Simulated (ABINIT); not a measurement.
AlN (P6_3mc), treated twice.

The database entry behind the starting cell differs from later determinations by our own check (inner coordinate u about 0.002 short), so it need not match the best structure at ambient conditions.

```
Al N
1.0
     3.11300    0.00000    0.00000
    -1.55650    2.69594    0.00000
     0.00000    0.00000    4.98100
Al N
2 2
Direct
  0.33333 0.66667 0.00000
  0.66667 0.33333 0.50000
  0.33333 0.66667 0.38000
  0.66667 0.33333 0.88000
```

The cell and positions come from the Crystallography Open Database and are kept as given unless a step says otherwise.

The first (ABINIT, G0W0 on PBE, norm-conserving files, 6×6×4 mesh, 102 bands, screening to 125.2 eV, Godby-Needs plasmon pole) moved the gap on the mesh from 4.22 eV to 5.53 eV.

What gap does the second give (ABINIT, G0W0 on PBE, norm-conserving files, 6×6×4 mesh, 158 bands, screening to 170.3 eV, Godby-Needs plasmon pole)?

5.60 eV, that is +0.08 eV from the first. More bands and a higher cutoff deepen the correlation part, unequally for the two edges.

Measured cost of this study's runs, whether or not they are used above (ABINIT, PBE, AlN, 4 atoms, k-mesh 6×6×4, cutoff 36 Ha), all on 4 MPI ranks of Arm Neoverse V1, shared host:

| run | bands | screening cutoff | frequencies | wall time |
| --- | --- | --- | --- | --- |
| SCF | – | – | – | 8.5 s |
| states at fixed density | 775 | – | – | 2.1 min |
| screening | 102 | 4.6 Ha | plasmon pole | 76 s |
| G0W0 self-energy | 102 | 4.6 Ha | plasmon pole | 17 s |
| screening | 158 | 6.3 Ha | plasmon pole | 2.5 min |
| G0W0 self-energy | 158 | 6.3 Ha | plasmon pole | 54 s |

Each time is that of one step. Some steps read the files of earlier runs, which need not all be listed here.

[Paths, hosts, dates, memory and timing lines, banners, echoed tables and standing remarks are left out of the program output.]

[Logs are printed without paths, hosts, clocks, repeated set-up lines and the standing remarks that a program may print on its own settings, such as how far it seeks lower states.]

[Runs of the session that timed out or met a known fault of the program may be left out.]

[Hosts, paths, dates, database ids (printed as entryN), source tags and the programs' standing remarks are cut or masked in the printed files.]

[G0W0 gaps are taken among the corrected bands and points alone; a level outside them can change the order at an edge.]

[Where the unnamed code stands beside ABINIT at settings called matched, ABINIT's density can come from a denser mesh and the files from another edition; pairs whose starting gaps differed by over 0.03 eV were left out, so agreement reads better than it is.]
